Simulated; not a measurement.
# Quasiparticle gap of SnSe2 (layers cut from the bulk crystal), part 2 of 2

Wanted: the fundamental gap of SnSe2 (layers cut from the bulk crystal) with a many-body correction, and what it costs.

PBE, then G0W0 on it, plane waves, PAW. Known limits of the many-body steps: not at the basis limit; coarse mesh for a sheet; no spin-orbit coupling.

So far. Step 3 (The PBE band structure): The gap is indirect, with the least direct gap 0.28 eV higher.

## Step 4: One-shot GW

Now the one-shot GW correction: screening in the RPA, then the self-energy of the levels asked for. This step takes PAW set soft_1 files.

This step: G0W0 on PBE, plane waves, PAW; PAW set soft_1.

The input, input.yaml:

```yaml
crystal:
  lattice:
    - [3.8397906219, 0.0, 0.0]
    - [-1.9198953109, 3.3253562237, 0.0]
    - [0.0, 0.0, 53.5]
  atoms:
    - { symbol: Se, position: [0.3333333333, 0.6666666667, 0.3582045063] }
    - { symbol: Sn, position: [0.0, 0.0, 0.3879861572] }
    - { symbol: Se, position: [0.6666666667, 0.3333333333, 0.4177714918] }
    - { symbol: Se, position: [0.3333333333, 0.6666666667, 0.4702486974] }
    - { symbol: Sn, position: [0.0, 0.0, 0.5] }
    - { symbol: Se, position: [0.6666666667, 0.3333333333, 0.5297513026] }
    - { symbol: Se, position: [0.3333333333, 0.6666666667, 0.5822285082] }
    - { symbol: Sn, position: [0.0, 0.0, 0.6120138428] }
    - { symbol: Se, position: [0.6666666667, 0.3333333333, 0.6417954937] }
  periodic: [true, true, false]
kpoints:
  mp_grid: { grid: [6, 6, 1] }
hamiltonian:
  xc: pbe
  pseudopotentials: { kind: paw, paw: { folder: soft_1 } }
scf:
  occupations: { method: fixed }
  convergence: { dr2_threshold: 1.0e-10 }
gw:
  n_empty_bands: 812
  ecut_chi: 65.0
  qp_bands: [v3, c3]
  qp_kpoints: band_edges
  screening: { model: contour_deformation }
```

Command:

```
> dft run input.yaml --threads 2 --pin off --max-ram 92160MiB --backend cuda --events-out ev --progress --plain --runs-dir out --devices 1 --max-vram 13GiB
```

Numbers of over 12 decimals in the logs are rounded to 6 here.

Log:

```text
GPUs: using 1 of 1 available (devices: 1).
[...]
GPU FFT provider: cuFFT
GPU libraries: cuBLAS 13.8.2, cuFFT 12.4.0, cuSOLVER 12.3.4
Crystal: 9 atoms, lattice volume = 683.124 Å³
Basis set: ecut = 420 eV, 13319 PW (Γ)
Bands: 83, of which v1, the nominal top of the filled ones, is band 69 counted from 1 (68 counted from 0)
Symmetry: 12 space group operations
[...]
k-points: 7 of 36
[...]
GPU buffer pool allocated for 262440 grid points (all kernels)
[...]
SCF iter  13: F=-50890.301948 eV  HF=-50890.301948 eV  |F-HF|=1.75e-10  |Δ(HF+E_count)|=  2.76e-10  Δρ=4.07e-8  dr2=1.74e-11  ethr=1.00e-12  ⟨swp⟩=21.3  Hψ=3683  notcnv=0
SCF 1 converged in 13 iterations: F = -50890.301948 eV  dr2 = 1.74e-11
[...]
the band table was solved once the SCF had ended and its energy, with any forces and stress, was formed, with the checks that follow a solve (2929 applications of the Hamiltonian). They found nothing against the state; the energy, forces and stress were not computed again (output.eigenvalues in the input reference)
[...]
G₀W₀ screening: q 1/7
[... further progress lines ...]
SCF converged after 13 iterations
Free energy (F): -50890.301948 eV
[...]
Internal energy: -50890.301948 eV  (E = F + TS)
E sigma→0 (E₀):  -50890.301948 eV
Fermi energy:    -5.929191 eV
[...]
--- Band table (eV; the first three rows and the last of 7) ---
  k-point 0: bands = [... 65 lower, -6.1038, -6.1038, -6.0431, -6.0431, -4.8028, -4.1727, -3.6003, -2.9410, ... 10 higher]
  k-point 1: bands = [... 65 lower, -6.2121, -6.0409, -6.0063, -5.9292, -4.0180, -3.7986, -3.5933, -2.2539, ... 10 higher]
  k-point 2: bands = [... 65 lower, -6.4776, -6.3348, -6.2473, -6.0742, -4.9689, -4.6286, -4.4048, -1.9806, ... 10 higher]
  k-point 6: bands = [... 65 lower, -6.8670, -6.8670, -6.3422, -6.3422, -4.7628, -4.2441, -3.7310, -1.3032, ... 10 higher]
  ° read free of the cell's end (the report's vacuum.weakly_bound_levels)
--- G₀W₀: contour deformation, 7 samples at zero and on the imaginary axis and 1 off it, 36 q-points, 812 empty bands' worth ---
  eigenvalues of the whole cell's RPA ε∞ on this k-mesh (on a slab, of 1 + 4πα/V) = 1.3007, 5.3987, 5.3987; static W/v taken at q = 0 is 0.314549
  bands read: the sum over 881 bands ends inside a degenerate multiplet in 1 slot, whose members it reads at an even weight; the widest, k=0: bands 881 to 882 (counted from 1) at 1/2 each
  gw.qp_kpoints: band_edges: 7 of 7 stored k-points solved, in 1 pass; an edge of the gap read off the rows below is read off those points alone
    ik  band        ε_KS         Σx   Σc(E_QP)       V_xc       Z   E_QP_lin       E_QP  E_QP is
     0    67     -6.1038   -17.4599     1.7338   -15.4721  0.7111    -6.3604    -6.3578  root
     0    68     -6.0431   -17.4969     1.6989   -15.5562  0.7164    -6.2870    -6.2848  root
     0    69     -6.0431   -17.4969     1.6989   -15.5562  0.7164    -6.2870    -6.2848  root
     0    70     -4.8028   -11.9678    -2.6501   -14.9846  0.7561    -4.4327    -4.4361  root
     0    71     -4.1727   -11.9546    -2.8077   -15.2037  0.7449    -3.7248    -3.7315  root
     0    72     -3.6003   -11.9103    -3.1781   -15.5578  0.7347    -3.1223    -3.1311  root
     1    67     -6.0409   -17.4489     1.7501   -15.4398  0.7125    -6.3026    -6.3000  root
     1    68     -6.0063   -17.2616     1.7874   -15.2235  0.7198    -6.2593    -6.2570  root
     1    69     -5.9292   -17.5273     1.6940   -15.5932  0.7187    -6.1713    -6.1692  root
     1    70     -4.0180   -11.6854    -3.0411   -15.1552  0.7337    -3.5832    -3.5894  root
     1    71     -3.7986   -11.9009    -3.1131   -15.4826  0.7240    -3.3224    -3.3300  root
     1    72     -3.5933   -12.0913    -3.2326   -15.8018  0.7212    -3.1075    -3.1154  root
     2    67     -6.3348   -16.9440     1.8585   -14.8063  0.7115    -6.6178    -6.6141  root
     2    68     -6.2473   -17.3377     1.8461   -15.2107  0.7071    -6.5318    -6.5282  root
     2    69     -6.0742   -17.4603     1.7600   -15.4442  0.7155    -6.3328    -6.3303  root
     2    70     -4.9689   -11.1995    -2.7265   -14.2626  0.7433    -4.6294    -4.6324  root
     2    71     -4.6286   -11.1104    -2.9093   -14.4052  0.7353    -4.2381    -4.2432  root
     2    72     -4.4048   -10.9037    -3.0830   -14.3553  0.7377    -4.0315    -4.0362  root
     3    67     -6.6175   -17.1884     2.0331   -14.8666  0.6958    -6.9097    -6.9061  root
     3    68     -6.3693   -17.3005     1.8999   -15.1109  0.7031    -6.6634    -6.6590  root
     3    69     -6.1767   -17.4293     1.7989   -15.3656  0.7131    -6.4443    -6.4414  root
     3    70     -5.2431   -11.2820    -2.5870   -14.1701  0.7429    -4.9398    -4.9419  root
     3    71     -5.1915   -10.9880    -2.6828   -13.9866  0.7427    -4.8733    -4.8758  root
     3    72     -4.8109   -11.4806    -2.7093   -14.5181  0.7403    -4.4796    -4.4827  root
     4    67     -6.6376   -16.8927     2.0734   -14.4938  0.6984    -6.9687    -6.9630  root
     4    68     -6.1648   -17.2489     1.8523   -15.1203  0.7130    -6.4443    -6.4411  root
     4    69     -6.0197   -17.3327     1.7987   -15.2748  0.7174    -6.2814    -6.2789  root
     4    70     -3.9340   -11.7818    -3.1612   -15.3739  0.7257    -3.4957    -3.5031  root
     4    71     -3.8757   -11.9079    -3.1424   -15.5163  0.7176    -3.4001    -3.4097  root
     4    72     -3.8654   -12.0320    -3.1017   -15.5979  0.7190    -3.3938    -3.4012  root
     5    67     -6.7258   -16.7190     2.0019   -14.4092  0.6927    -7.0391    -7.0336  root
     5    68     -6.3791   -17.0258     1.8759   -14.8731  0.7078    -6.6599    -6.6560  root
     5    69     -6.3266   -17.1818     1.9288   -14.9658  0.7099    -6.6179    -6.6138  root
     5    70     -4.4755   -11.6139    -2.8364   -14.8266  0.7333    -4.0946    -4.0993  root
     5    71     -4.3588   -11.5485    -2.9418   -14.9025  0.7277    -3.9400    -3.9466  root
     5    72     -4.1773   -11.7059    -3.0430   -15.1687  0.7252    -3.7513    -3.7574  root
     6    67     -6.8670   -16.8080     2.1623   -14.3162  0.6851    -7.2021    -7.1964  root
     6    68     -6.3422   -17.1606     1.9143   -14.9647  0.7091    -6.6278    -6.6238  root
     6    69     -6.3422   -17.1606     1.9143   -14.9647  0.7091    -6.6278    -6.6238  root
     6    70     -4.7628   -10.7927    -2.8551   -13.9923  0.7406    -4.4150    -4.4184  root
     6    71     -4.2441   -11.1236    -3.0983   -14.6473  0.7246    -3.8111    -3.8187  root
     6    72     -3.7310   -11.6706    -3.4083   -15.5452  0.7080    -3.2525    -3.2647  root
```

The job ended after 1.9 min (1 × NVIDIA H100 80GB HBM3 (shared by 6 runs) with 2 threads of AMD EPYC 7R13 (Zen 3), shared host; peak memory 3.6 GiB).

This step gave:

```yaml
bands_summed: 881
plane_waves_in_the_screening_matrix: 881
q_points_in_the_mesh: 36
g0w0_gap_on_the_mesh: 1.227 eV
k_of_the_valence_top: 0, 0.1667, 0
k_of_the_conduction_bottom: 0, -0.5, 0
starting_gap_on_the_mesh: 0.6861 eV
z_at_the_valence_top: 0.7187
z_at_the_conduction_bottom: 0.7429
least_direct_g0w0_gap_on_the_computed_points: 1.499 eV
```

The gap on the mesh goes from 0.69 eV to 1.23 eV, a correction of +0.54 eV. Between the two edge states, bare exchange in place of the xc potential would open the gap by 4.82 eV, and correlation takes back 4.28 eV. The start differs from the 0.64 eV found before because this mesh misses an edge.

Limits: finite bands, cutoff and mesh; coarse mesh for a sheet; no spin-orbit coupling. v1 is the top filled band, c1 the lowest empty one. Levels before and after the correction, in eV, zero at the valence-band top of each column:

```csv
,conduction bottom,valence top
Kohn-Sham,0.69,0.00
G0W0,1.23,0.00
```

```csv
,level,occupation,energy (eV)
Kohn-Sham,(0 0.167 0) v3,2,-0.112
Kohn-Sham,(0 0.167 0) v2,2,-0.077
Kohn-Sham,(0 0.167 0) v1,2,0.000
Kohn-Sham,(0 0.167 0) c1,0,1.911
Kohn-Sham,(0 0.167 0) c2,0,2.131
Kohn-Sham,(0 0.167 0) c3,0,2.336
Kohn-Sham,(0 -0.5 0) v3,2,-0.688
Kohn-Sham,(0 -0.5 0) v2,2,-0.440
Kohn-Sham,(0 -0.5 0) v1,2,-0.247
Kohn-Sham,(0 -0.5 0) c1,0,0.686
Kohn-Sham,(0 -0.5 0) c2,0,0.738
Kohn-Sham,(0 -0.5 0) c3,0,1.118
G0W0,(0 0.167 0) v3,2,-0.131
G0W0,(0 0.167 0) v2,2,-0.088
G0W0,(0 0.167 0) v1,2,0.000
G0W0,(0 0.167 0) c1,0,2.580
G0W0,(0 0.167 0) c2,0,2.839
G0W0,(0 0.167 0) c3,0,3.054
G0W0,(0 -0.5 0) v3,2,-0.737
G0W0,(0 -0.5 0) v2,2,-0.490
G0W0,(0 -0.5 0) v1,2,-0.272
G0W0,(0 -0.5 0) c1,0,1.227
G0W0,(0 -0.5 0) c2,0,1.293
G0W0,(0 -0.5 0) c3,0,1.687
```

How the two edges are built up, in eV (the quasiparticle level is the starting level plus Σx plus Σc less Vxc):

```csv
run,edge,start,Σx,Σc,Vxc,Z,QP
G0W0,valence top,-5.93,-17.53,1.69,-15.59,0.72,-6.17
G0W0,conduction bottom,-5.24,-11.28,-2.59,-14.17,0.74,-4.94
```

The mesh misses an edge: the PBE gap is 0.69 eV on it and 0.64 eV over path and its own mesh together. Taking the shift of +0.54 eV as rigid gives 1.19 eV for the zone.

## Step 5: What spin-orbit coupling does to the gap

The many-body steps leave out spin-orbit coupling, so its effect is taken from a two-component run, with twice the bands.

This step: DFT, PBE with spin-orbit coupling, plane waves, PAW; PAW set soft_1.

input.yaml: that of step 4 with these lines changed.

```diff
@@ -18,13 +18,26 @@
   mp_grid: { grid: [6, 6, 1] }
+  band_path:
+    path:
+      - [0.0, 0.0, 0.0]
+      - [0.5, 0.0, 0.0]
+      - [0.3333333333, 0.3333333333, 0.0]
+      - [0.1, 0.1, 0.0]
+      - [0.45, 0.0, 0.0]
+    npoints: 1
 hamiltonian:
   xc: pbe
-  pseudopotentials: { kind: paw, paw: { folder: soft_1 } }
+  pseudopotentials: { kind: paw_fr, paw: { folder: soft_1 } }
 scf:
-  occupations: { method: fixed }
-  convergence: { dr2_threshold: 1.0e-10 }
-gw:
-  n_empty_bands: 812
-  ecut_chi: 65.0
-  qp_bands: [v3, c3]
-  qp_kpoints: band_edges
-  screening: { model: contour_deformation }
+  occupations: { method: fermi_dirac, width: 0.02 }
+  n_extra_bands: 14
+magnetization:
+  noncollinear: true
+  spin_orbit: true
+output:
+  eigenvalues: true
+  forces: true
+  stress: true
+  write_density: true
+  write_potential: true
+  elf: true
+  volumetric_format: npy
```

Log:

```text
[...]
GPUs: using 1 of 1 available (devices: 1).
[...]
non-collinear run that drives no moment, with spin-orbit: no starting moment large enough to seed its density (crystal.atoms[].spin), no starting occupations that ask for one, no magnetisation constraint and no magnetic field, so the semilocal B_xc is pinned to zero
[...]
GPU FFT provider: cuFFT
GPU libraries: cuBLAS 13.8.2, cuFFT 12.4.0, cuSOLVER 12.3.4
Crystal: 9 atoms, lattice volume = 683.124 Å³
Basis set: ecut = 420 eV, 13319 PW (Γ), exchange–correlation on 54×54×720 points (8 copies of the dense FFT grid, shifted against one another)
Bands: 152, of which v1, the nominal top of the filled ones, is band 138 counted from 1 (137 counted from 0)
Symmetry: 12 space group operations + 12 with time reversal
[...]
k-points: 7 of 36
Projection manifold: j_resolved (fully-relativistic pseudo-atomic orbitals)
[...]
GPU buffer pool allocated for 262440 grid points (all kernels)
[...]
SCF iter   1: F=—  HF=-50898.483579 eV  |F-HF|=—  |Δ(HF+E_count)|=         —  Δρ=1.71e-2  dr2=2.98e0  dr2_m=0.00e0 (ungated)  ethr=2.18e-3  |M|=0.00e0 ∫|m|=0.00e0 μB  |m|>n=0.0e0 m-floor=0.0e0 τ_xc=0.0e0  β_m=0.30  ⟨swp⟩=1.4  Hψ=3868  notcnv=0
[...]
spin=Noncollinear: Resta preconditioning applied to the charge; magnetization (m_x, m_y, m_z) channels mix plain (no charge-response kernel on spin).
[...]
site 6: m = (+0.0000, +0.0000, +0.0000) μB, |m| = 0.0000 μB  (R = 1.13 Å)
  site 7: m = (+0.0000, +0.0000, +0.0000) μB, |m| = 0.0000 μB  (R = 1.13 Å)
  site 8: m = (+0.0000, +0.0000, +0.0000) μB, |m| = 0.0000 μB  (R = 1.13 Å)
Free energy (F): -50897.720953 eV
[...]
Internal energy: -50897.720953 eV  (E = F + TS)
E sigma→0 (E₀):  -50897.720953 eV
Entropy (-TS):   -0.000000 eV (-0.000 meV/atom)
Fermi energy:    -5.532337 eV
[...]
--- Forces (eV/Å), atoms counted from 1 ---
  atom   1  Se     0.00000000    -0.00000000    -0.10207887
  atom   2  Sn     0.00000000     0.00000000    -0.06749557
  atom   3  Se    -0.00000000     0.00000000    -0.02121284
  atom   4  Se     0.00000000    -0.00000000     0.00293420
  atom   5  Sn     0.00000000    -0.00000000     0.00000000
  atom   6  Se    -0.00000000     0.00000000    -0.00293420
  atom   7  Se     0.00000000    -0.00000000     0.02121284
  atom   8  Sn    -0.00000000    -0.00000000     0.06749557
  atom   9  Se    -0.00000000     0.00000000     0.10207887
  max |Σ_I F_I| component: 1.39e-17 eV/Å
--- 2D stress c σ (N/m, compression-positive) ---
        3.901462      -0.000000       0.000000
        0.000000       3.901462       0.000000
        0.000000       0.000000       0.000000
  P = ½ c Tr σ = 3.9015 N/m
--- Band table (eV; the first three rows and the last of 7) ---
  k-point 0: bands = [... 134 lower, -5.9660, -5.9660, -5.9055, -5.9055, -4.7841, -4.7841, -4.1555, -4.1555, ... 10 higher]
  k-point 1: bands = [... 134 lower, -6.0109, -6.0109, -5.8519, -5.8519, -4.0144, -4.0144, -3.7929, -3.7929, ... 10 higher]
  k-point 2: bands = [... 134 lower, -6.2021, -6.2021, -6.0408, -6.0408, -4.9559, -4.9559, -4.6173, -4.6173, ... 10 higher]
  k-point 6: bands = [... 134 lower, -6.3846, -6.3846, -6.2972, -6.2972, -4.7560, -4.7560, -4.2380, -4.2380, ... 10 higher]
[key lines of the parts left out:]
SCF converged after 11 iterations
Magnetization: |M| = 0.0000 μB,  M = (+0.0000, +0.0000, +0.0000) μB
```

Wall time 15 s (1 × NVIDIA H100 80GB HBM3 (shared by 6 runs) with 2 threads); peak memory 1.9 GiB.

This step gave:

```
gap                             : 0.6265 eV
valence top at                  : k = (0.000, 0.167, 0.000)
conduction bottom at            : M
least direct gap                : 0.9360 eV
cell height                     : 53.5 Å
thickness between outer atoms   : 15.17 Å
ionisation potential (top face) : 5.852 eV
electron affinity (top face)    : 5.225 eV
```

The gap stands −0.02 eV against PBE.

With spin-orbit coupling the PBE gap goes from 0.644 eV to 0.627 eV, a change of −0.018 eV, read at the same corners and edge points and on the mesh. Added to the G0W0 gap, 1.186 eV (1.227 eV on the mesh, less 0.042 eV for edges off it), it gives 1.168 eV.

## Step 6: What came out

| Property | Result |
| --- | --- |
| PBE gap | 0.64 eV, indirect |
| G0W0 gap on the mesh | 1.23 eV, from k = (0.000, 0.167, 0.000) to k = (0.000, -0.500, 0.000) |
| G0W0 gap over the zone (rigid shift) | 1.19 eV |
| with the spin-orbit change | 1.17 eV |
| GW settings | 6×6×1 mesh, 812 empty bands, screening to 65 eV, PAW set soft_1 files |
| known limits | not at the basis limit; coarse mesh for a sheet |

In words: The correction moves the gap on the mesh from 0.69 eV to 1.23 eV (+0.54 eV): the valence edge shifts by −0.24 eV and the conduction edge by +0.30 eV on the run's own scale; in a sheet such absolute shifts are far from their band limit. Z is 0.72 and 0.74 at the edges, as usual for well-defined quasiparticles. The GW step took 1.9 min, about 9.5 times the 12 s of the PBE step. The run is at finite bands, cutoff and mesh; with a second rung (404 bands and 36 eV gave 1.21 eV, 881 bands and 65 eV 1.23 eV), a line in one over the bands estimates the limit at 1.24 eV on this mesh. The mesh in the plane is coarse for a sheet; gap and any exciton binding can still move on denser ones.

[Paths, hosts, dates, memory and timing lines, banners, echoed tables and standing remarks are left out of the program output.]

[Logs are printed without paths, hosts, clocks, repeated set-up lines and the standing remarks that a program may print on its own settings, such as how far it seeks lower states.]

[Runs of the session that timed out or met a known fault of the program may be left out.]

[Cells called generated may have been cut or substituted from an entry of the Crystallography Open Database or the Materials Project.]

[Hosts, paths, dates, database ids (printed as entryN), source tags and the programs' standing remarks are cut or masked in the printed files.]
